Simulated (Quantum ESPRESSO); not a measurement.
Entries from a set of simulations; values are calculated unless marked as measured.

```
AlAs (F-43m): ranks, pools and solver keys
1.0
    -2.81204    0.00000    2.81204
     0.00000    2.81204    2.81204
    -2.81204    2.81204    0.00000
Al As
1 1
Direct
  0.00000 0.00000 0.00000
  0.25000 0.25000 0.25000
# method: DFT LDA, scalar-relativistic, plane waves, PseudoDojo norm-conserving pseudopotentials
# program: Quantum ESPRESSO 7.5
# settings of one run: cutoff 80 Ry, 8×8×8 k-mesh, fixed occupations, response threshold 1.00e-18, field response on, q point (0, 0, 0), ranks 32, pools 16
# notes: These are harmonic frequencies at zero temperature: anharmonic shifts and linewidths and thermal expansion are left out.
# space group after relaxation: F-43m
# volume per atom: 22.2 Å³
# gap on the k-mesh: 1.32 eV
# highest optical zone-centre mode (no LO-TO term): 359.0 cm⁻¹
# mean high-frequency dielectric constant: 9.96
# largest Born charge in size (third of the trace): 2.20 e
# fastest layout: 32 ranks in 16 pools, 51 s
```

Measured cost of this study's runs, whether or not they are used above (LDA, AlAs, 2 atoms):

| program | run | k-mesh | cutoff | hardware | runs | wall time |
| --- | --- | --- | --- | --- | --- | --- |
| Quantum ESPRESSO's pw.x | SCF | 6×6×6 | 80 Ry | 32 MPI ranks of Arm Neoverse N1, host not shared | 1 | 2.1 s |
| Quantum ESPRESSO's pw.x | cell relaxation | 8×8×8 | 96 Ry | 32 MPI ranks of Arm Neoverse N1, host not shared | 1 | 12 s |
| Quantum ESPRESSO's pw.x | SCF | 8×8×8 | 80 Ry | 32 MPI ranks of Arm Neoverse N1, host not shared | 11 | 3 to 20 s each |
| Quantum ESPRESSO's ph.x | phonons by linear response | 8×8×8 | 80 Ry | 32 MPI ranks of Arm Neoverse N1, host not shared | 10 | 50 s to 6.4 min each |
| Quantum ESPRESSO's pw.x | SCF | 8×8×8 | 80 Ry | 16 MPI ranks of Arm Neoverse N1, host not shared | 2 | 5 to 5.1 s each |
| Quantum ESPRESSO's ph.x | phonons by linear response | 8×8×8 | 80 Ry | 16 MPI ranks of Arm Neoverse N1, host not shared | 2 | 86 s to 1.7 min each |
| Quantum ESPRESSO's pw.x | SCF | 8×8×8 | 80 Ry | 8 MPI ranks of Arm Neoverse N1, host not shared | 2 | 8.1 to 8.2 s each |
| Quantum ESPRESSO's ph.x | phonons by linear response | 8×8×8 | 80 Ry | 8 MPI ranks of Arm Neoverse N1, host not shared | 2 | 2.7 to 3.1 min each |
| Quantum ESPRESSO's pw.x | SCF | 8×8×8 | 80 Ry | 4 MPI ranks of Arm Neoverse N1, host not shared | 2 | 13 to 14 s each |
| Quantum ESPRESSO's ph.x | phonons by linear response | 8×8×8 | 80 Ry | 4 MPI ranks of Arm Neoverse N1, host not shared | 2 | 5.2 to 5.5 min each |
| Quantum ESPRESSO's pw.x | SCF | 8×8×8 | 80 Ry | 2 MPI ranks of Arm Neoverse N1, host not shared | 2 | 24 s each |
| Quantum ESPRESSO's ph.x | phonons by linear response | 8×8×8 | 80 Ry | 2 MPI ranks of Arm Neoverse N1, host not shared | 2 | 9.6 to 10 min each |
| Quantum ESPRESSO's pw.x | SCF | 8×8×8 | 80 Ry | 1 thread of Arm Neoverse N1, host not shared | 1 | 43 s |

Each time is that of one step. Some steps read the files of earlier runs, which need not all be listed here.

[Host names and launcher messages were left out of these logs when they were recorded.]

[Logs are printed without paths, hosts, clocks, repeated set-up lines and the standing remarks that a program may print on its own settings, such as how far it seeks lower states.]

[Hosts, paths, dates, database ids (printed as entryN), source tags and the programs' standing remarks are cut or masked in the printed files.]
